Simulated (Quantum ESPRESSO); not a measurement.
# Simulated XPS, UPS and emission spectra of H6C2SO2, part 2 of 8

Wanted: projected DOS of H6C2SO2, weighted into photoemission and X-ray emission spectra, at several levels of theory.

Quantum ESPRESSO 7.5; DFT, PBE, plane waves, ultrasoft GBRV pseudopotentials, scalar-relativistic (the session's first sound run).

So far. Step 2 (The base run: self-consistent run): At this level the gap is 6.40 eV on the k-mesh of the self-consistent run, which can miss the band edges.

## 3. The base run: levels for the DOS

The levels for the density of states are solved on the fixed potential, without another SCF cycle.

Contents of nscf.in:

```
&control
  calculation = 'nscf'
  prefix = 'pes'
  outdir = './tmp'
  pseudo_dir = './pp'
  verbosity = 'high'
/
&system
  ibrav = 0
  nat = 22
  ntyp = 4
  ecutwfc = 40.0
  ecutrho = 200.0
  occupations = 'smearing'
  nbnd = 72
  smearing = 'fd'
  degauss = 0.00147
/
&electrons
  conv_thr = 1.3e-07
  mixing_beta = 0.5
  electron_maxstep = 120
  diago_full_acc = .true.
/
ATOMIC_SPECIES
S 32.0600 s_pbe_v1.4.uspp.F.UPF
O 15.9990 o_pbe_v1.2.uspp.F.UPF
C 12.0110 c_pbe_v1.2.uspp.F.UPF
H 1.0080 h_pbe_v1.4.uspp.F.UPF
CELL_PARAMETERS angstrom
 3.564495000 -3.965970000 0.000000000
 3.564495000 3.965970000 0.000000000
 0.000000000 0.000000000 7.176580000
ATOMIC_POSITIONS crystal
S 0.144300000 0.855700000 0.750000000
S 0.855700000 0.144300000 0.250000000
O 0.778520000 0.877100000 0.250000000
O 0.221480000 0.122900000 0.750000000
O 0.877100000 0.778520000 0.750000000
O 0.122900000 0.221480000 0.250000000
C 0.718640000 0.281360000 0.057210000
C 0.281360000 0.718640000 0.557210000
C 0.281360000 0.718640000 0.942790000
C 0.718640000 0.281360000 0.442790000
H 0.486390000 0.765130000 0.936680000
H 0.513610000 0.234870000 0.436680000
H 0.765130000 0.486390000 0.063320000
H 0.234870000 0.513610000 0.563320000
H 0.513610000 0.234870000 0.063320000
H 0.486390000 0.765130000 0.563320000
H 0.234870000 0.513610000 0.936680000
H 0.765130000 0.486390000 0.436680000
H 0.795770000 0.204230000 0.933250000
H 0.204230000 0.795770000 0.433250000
H 0.204230000 0.795770000 0.066750000
H 0.795770000 0.204230000 0.566750000
K_POINTS automatic
6 6 6 0 0 0
```

The run is started by

```sh
$ OMP_NUM_THREADS=1 mpirun -n 4 pw.x -nk 4 -in nscf.in > nscf.out
```

What it wrote:

```text
[banner, memory and clock lines left out]
Program PWSCF v.7.5 starts

          URL

     Atomic positions and unit cell read from directory:
     ./tmp/pes.save/

     Message from routine setup:
     using ibrav=0 with symmetry is DISCOURAGED, use correct ibrav instead

     G-vector sticks info

     bravais-lattice index     =            0
     lattice parameter (alat)  =      10.0768  a.u.
     unit-cell volume          =    1369.2778 (a.u.)^3
     number of atoms/cell      =           22
     number of atomic types    =            4
     number of electrons       =        64.00
     number of Kohn-Sham states=           72
     kinetic-energy cutoff     =      40.0000  Ry
     charge density cutoff     =     200.0000  Ry
     Exchange-correlation=  SLA  PW   PBX  PBC
                           (   1   4   3   4   0   0   0)

     celldm(1)=  10.076785  celldm(2)=   0.000000  celldm(3)=   0.000000
     celldm(4)=   0.000000  celldm(5)=   0.000000  celldm(6)=   0.000000

     crystal axes: (cart. coord. in units of alat)
               a(1) = (   0.668459  -0.743749   0.000000 )
               a(2) = (   0.668459   0.743749   0.000000 )
               a(3) = (   0.000000   0.000000   1.345843 )

     reciprocal axes: (cart. coord. in units 2 pi/alat)
               b(1) = (  0.747989 -0.672270  0.000000 )
               b(2) = (  0.747989  0.672270 -0.000000 )
               b(3) = ( -0.000000  0.000000  0.743029 )

     PseudoPot. # 1 for S  read from file:
     ./pp/s_pbe_v1.4.uspp.F.UPF
     Pseudo is Ultrasoft + core correction, Zval =  6.0
     Generated by new atomic code, or converted to UPF format
     Using radial grid of  907 points,  6 beta functions with:
                l(1) =   0
                l(2) =   0
                l(3) =   1
                l(4) =   1
                l(5) =   2
                l(6) =   2
     Q(r) pseudized with  8 coefficients,  rinner =    1.300   1.300   1.300
                                                       1.300   1.300

     PseudoPot. # 2 for O  read from file:
     ./pp/o_pbe_v1.2.uspp.F.UPF
     Pseudo is Ultrasoft + core correction, Zval =  6.0
     Generated by new atomic code, or converted to UPF format
     Using radial grid of  737 points,  5 beta functions with:
                l(1) =   0
                l(2) =   0
                l(3) =   1
                l(4) =   1
                l(5) =   2
     Q(r) pseudized with  8 coefficients,  rinner =    0.900   0.900   0.900
                                                       0.900   0.900

     PseudoPot. # 3 for C  read from file:
     ./pp/c_pbe_v1.2.uspp.F.UPF
     Pseudo is Ultrasoft + core correction, Zval =  4.0
     Generated by new atomic code, or converted to UPF format
     Using radial grid of  721 points,  4 beta functions with:
                l(1) =   0
                l(2) =   0
                l(3) =   1
                l(4) =   1
     Q(r) pseudized with  8 coefficients,  rinner =    1.100   1.100   1.100

     PseudoPot. # 4 for H  read from file:
     ./pp/h_pbe_v1.4.uspp.F.UPF
     Pseudo is Ultrasoft, Zval =  1.0
     Generated by new atomic code, or converted to UPF format
     Using radial grid of  615 points,  2 beta functions with:
                l(1) =   0
                l(2) =   0
     Q(r) pseudized with  8 coefficients,  rinner =    0.700

     atomic species   valence    mass     pseudopotential
     S                 6.00    32.06000     S ( 1.00)
     O                 6.00    15.99900     O ( 1.00)
     C                 4.00    12.01100     C ( 1.00)
     H                 1.00     1.00800     H ( 1.00)

      8 Sym. Ops., with inversion, found ( 4 have fractional translation)

                                    s                        frac. trans.

      isym =  1     identity

 cryst.   s( 1) = (     1          0          0      )
                  (     0          1          0      )
                  (     0          0          1      )

 cart.    s( 1) = (  1.0000000 -0.0000000  0.0000000 )
                  ( -0.0000000  1.0000000  0.0000000 )
                  (  0.0000000  0.0000000  1.0000000 )

      isym =  2     180 deg rotation - cart. axis [0,0,1]

 cryst.   s( 2) = (    -1          0          0      )    f =(  0.0000000 )
                  (     0         -1          0      )       (  0.0000000 )
                  (     0          0          1      )       (  0.5000000 )

 cart.    s( 2) = ( -1.0000000  0.0000000  0.0000000 )    f =(  0.0000000 )
                  (  0.0000000 -1.0000000  0.0000000 )       (  0.0000000 )
                  (  0.0000000  0.0000000  1.0000000 )       (  0.6729215 )

      isym =  3     180 deg rotation - cart. axis [0,1,0]

 cryst.   s( 3) = (     0         -1          0      )    f =(  0.0000000 )
                  (    -1          0          0      )       (  0.0000000 )
                  (     0          0         -1      )       (  0.5000000 )

 cart.    s( 3) = ( -1.0000000 -0.0000000  0.0000000 )    f =(  0.0000000 )
                  (  0.0000000  1.0000000  0.0000000 )       (  0.0000000 )
                  (  0.0000000  0.0000000 -1.0000000 )       (  0.6729215 )

      isym =  4     180 deg rotation - cart. axis [1,0,0]

 cryst.   s( 4) = (     0          1          0      )
                  (     1          0          0      )
                  (     0          0         -1      )

 cart.    s( 4) = (  1.0000000  0.0000000  0.0000000 )
                  ( -0.0000000 -1.0000000  0.0000000 )
                  (  0.0000000  0.0000000 -1.0000000 )

      isym =  5     inversion

 cryst.   s( 5) = (    -1          0          0      )
                  (     0         -1          0      )
                  (     0          0         -1      )

 cart.    s( 5) = ( -1.0000000  0.0000000  0.0000000 )
                  (  0.0000000 -1.0000000  0.0000000 )
                  (  0.0000000  0.0000000 -1.0000000 )

      isym =  6     inv. 180 deg rotation - cart. axis [0,0,1]

 cryst.   s( 6) = (     1          0          0      )    f =(  0.0000000 )
                  (     0          1          0      )       (  0.0000000 )
                  (     0          0         -1      )       (  0.5000000 )

 cart.    s( 6) = (  1.0000000 -0.0000000  0.0000000 )    f =(  0.0000000 )
                  ( -0.0000000  1.0000000  0.0000000 )       (  0.0000000 )
                  (  0.0000000  0.0000000 -1.0000000 )       (  0.6729215 )

      isym =  7     inv. 180 deg rotation - cart. axis [0,1,0]

 cryst.   s( 7) = (     0          1          0      )    f =( -0.0000000 )
                  (     1          0          0      )       (  0.0000000 )
[...]
Computing kpt #:    11  of    13 on this pool

     Computing kpt #:    12  of    13 on this pool

     Computing kpt #:    13  of    13 on this pool

     ethr =  2.03E-10,  avg # of iterations = 53.1

     End of band structure calculation

          k = 0.0000 0.0000 0.0000 (  5853 PWs)   bands (ev):

   -21.3230 -21.2739 -18.4148 -18.3948 -12.8973 -12.8607 -11.6357 -11.1778
    -8.3722  -7.5693  -5.5176  -5.4827  -5.4335  -5.3683  -5.3354  -5.2661
    -3.8273  -3.8103  -3.5344  -3.2197  -3.1560  -3.1072  -2.8980  -2.6278
    -1.6196  -1.5849  -1.2534  -0.9825  -0.8978  -0.7815  -0.4096  -0.0591
     6.3420   6.8254   6.8488   7.0512   8.3244   8.4039   8.7459   8.7769
     8.9946   9.1771   9.4908   9.6372   9.9193  10.2159  10.8448  11.3724
    11.8547  12.3431  12.3495  12.9338  12.9831  13.0756  13.2339  13.2464
    13.3900  13.5697  14.2467  14.7436  14.9351  15.4948  16.5709  16.5846
    16.6083  16.6831  17.0147  17.3018  17.3580  17.8099  18.1139  18.5921

     occupation numbers
     1.0000   1.0000   1.0000   1.0000   1.0000   1.0000   1.0000   1.0000
     1.0000   1.0000   1.0000   1.0000   1.0000   1.0000   1.0000   1.0000
     1.0000   1.0000   1.0000   1.0000   1.0000   1.0000   1.0000   1.0000
     1.0000   1.0000   1.0000   1.0000   1.0000   1.0000   1.0000   1.0000
     0.0000   0.0000   0.0000   0.0000   0.0000   0.0000   0.0000   0.0000
     0.0000   0.0000   0.0000   0.0000   0.0000   0.0000   0.0000   0.0000
     0.0000   0.0000   0.0000   0.0000   0.0000   0.0000   0.0000   0.0000
[...]
k = 0.0000 0.0000 0.1238 (  5857 PWs)   bands (ev):

[...]
occupation numbers
[...]
k = 0.0000 0.0000 0.2477 (  5849 PWs)   bands (ev):

[...]
occupation numbers
[...]
k = 0.0000 0.0000-0.3715 (  5852 PWs)   bands (ev):

[...]
occupation numbers
[...]
k = 0.1247 0.1120 0.0000 (  5849 PWs)   bands (ev):

[...]
occupation numbers
[...]
k = 0.1247 0.1120 0.1238 (  5841 PWs)   bands (ev):

[...]
occupation numbers
[...]
k = 0.1247 0.1120 0.2477 (  5840 PWs)   bands (ev):

[...]
occupation numbers
[...]
k = 0.1247 0.1120-0.3715 (  5852 PWs)   bands (ev):

[...]
occupation numbers
[...]
k = 0.2493 0.2241 0.0000 (  5839 PWs)   bands (ev):

[...]
occupation numbers
[...]
k = 0.2493 0.2241 0.1238 (  5850 PWs)   bands (ev):

[...]
occupation numbers
[...]
k = 0.2493 0.2241 0.2477 (  5841 PWs)   bands (ev):

[...]
occupation numbers
[...]
k = 0.2493 0.2241-0.3715 (  5840 PWs)   bands (ev):

[...]
occupation numbers
[...]
k =-0.3740-0.3361 0.0000 (  5856 PWs)   bands (ev):

[...]
occupation numbers
[...]
k =-0.3740-0.3361 0.1238 (  5862 PWs)   bands (ev):

[...]
occupation numbers
[...]
k =-0.3740-0.3361 0.2477 (  5846 PWs)   bands (ev):

[...]
occupation numbers
[...]
k =-0.3740-0.3361-0.3715 (  5832 PWs)   bands (ev):

[...]
occupation numbers
[...]
k = 0.2493-0.0000 0.0000 (  5823 PWs)   bands (ev):

[...]
k = 0.2493-0.0000 0.1238 (  5832 PWs)   bands (ev):

[...]
k = 0.2493-0.0000 0.2477 (  5833 PWs)   bands (ev):

[...]
k = 0.2493-0.0000-0.3715 (  5858 PWs)   bands (ev):

[...]
k = 0.3740 0.1120 0.0000 (  5844 PWs)   bands (ev):

[...]
k = 0.3740 0.1120 0.1238 (  5841 PWs)   bands (ev):

[...]
k = 0.3740 0.1120 0.2477 (  5837 PWs)   bands (ev):

[...]
k = 0.3740 0.1120-0.3715 (  5830 PWs)   bands (ev):

[...]
k =-0.2493-0.4482 0.0000 (  5856 PWs)   bands (ev):

[...]
k =-0.2493-0.4482 0.1238 (  5850 PWs)   bands (ev):

[...]
k =-0.2493-0.4482 0.2477 (  5856 PWs)   bands (ev):

[...]
k =-0.2493-0.4482-0.3715 (  5832 PWs)   bands (ev):

[...]
k =-0.1247-0.3361 0.0000 (  5851 PWs)   bands (ev):

[...]
k =-0.1247-0.3361 0.1238 (  5847 PWs)   bands (ev):

[...]
k =-0.1247-0.3361 0.2477 (  5853 PWs)   bands (ev):

[...]
k =-0.1247-0.3361-0.3715 (  5864 PWs)   bands (ev):

[...]
k = 0.0000-0.2241 0.0000 (  5845 PWs)   bands (ev):

[...]
k = 0.0000-0.2241 0.1238 (  5846 PWs)   bands (ev):

[...]
k = 0.0000-0.2241 0.2477 (  5846 PWs)   bands (ev):

[...]
k = 0.0000-0.2241-0.3715 (  5844 PWs)   bands (ev):

[...]
k = 0.4987-0.0000 0.0000 (  5860 PWs)   bands (ev):

[...]
k = 0.4987-0.0000 0.1238 (  5865 PWs)   bands (ev):

[...]
k = 0.4987-0.0000 0.2477 (  5843 PWs)   bands (ev):

[...]
k = 0.4987-0.0000-0.3715 (  5842 PWs)   bands (ev):

[...]
k =-0.1247-0.5602 0.0000 (  5877 PWs)   bands (ev):

[...]
k =-0.1247-0.5602 0.1238 (  5868 PWs)   bands (ev):

[...]
k =-0.1247-0.5602 0.2477 (  5848 PWs)   bands (ev):

[...]
k =-0.1247-0.5602-0.3715 (  5838 PWs)   bands (ev):

[...]
k =-0.0000-0.4482 0.0000 (  5881 PWs)   bands (ev):

[...]
occupation numbers
[...]
k =-0.0000-0.4482 0.1238 (  5870 PWs)   bands (ev):

[...]
occupation numbers
[...]
k =-0.0000-0.4482 0.2477 (  5852 PWs)   bands (ev):

[...]
occupation numbers
[...]
k =-0.0000-0.4482-0.3715 (  5854 PWs)   bands (ev):

[...]
occupation numbers
[...]
k =-0.7480 0.0000 0.0000 (  5882 PWs)   bands (ev):

[...]
occupation numbers
[...]
k =-0.7480 0.0000 0.1238 (  5858 PWs)   bands (ev):

[...]
occupation numbers
[...]
k =-0.7480 0.0000 0.2477 (  5862 PWs)   bands (ev):

[...]
occupation numbers
[...]
k =-0.7480 0.0000-0.3715 (  5824 PWs)   bands (ev):

[...]
occupation numbers
[...]
1.0000   1.0000   1.0000   1.0000   1.0000   1.0000   1.0000   1.0000
     1.0000   1.0000   1.0000   1.0000   1.0000   1.0000   1.0000   1.0000
     1.0000   1.0000   1.0000   1.0000   1.0000   1.0000   1.0000   1.0000
     0.0000   0.0000   0.0000   0.0000   0.0000   0.0000   0.0000   0.0000
     0.0000   0.0000   0.0000   0.0000   0.0000   0.0000   0.0000   0.0000
     0.0000   0.0000   0.0000   0.0000   0.0000   0.0000   0.0000   0.0000
     0.0000   0.0000   0.0000   0.0000   0.0000   0.0000   0.0000   0.0000
     0.0000   0.0000   0.0000   0.0000   0.0000   0.0000   0.0000   0.0000

     the Fermi energy is     4.3228 ev
     (compare with:     4.3231 eV, computed in scf)

     XML data file, pseudopotentials, collected wavefunctions

                                        0.00s GPU  (     688 calls)
```

Run time: 1.7 min. Hardware: 4 MPI ranks of Arm Neoverse V2, shared host.

(Part 2 of 8 ends here.)

[Logs are printed without paths, hosts, clocks, repeated set-up lines and the standing remarks that a program may print on its own settings, such as how far it seeks lower states.]

[Hosts, paths, dates, database ids (printed as entryN), source tags and the programs' standing remarks are cut or masked in the printed files.]

[Maps of the electrostatic potential energy from the unnamed code leave out the sawtooth potential of an applied field or a dipole correction, so their vacuum need not be flat; work functions include it.]

[Peak lists hold at most the 14 tallest peaks of each spectrum; further lines can be left out.]
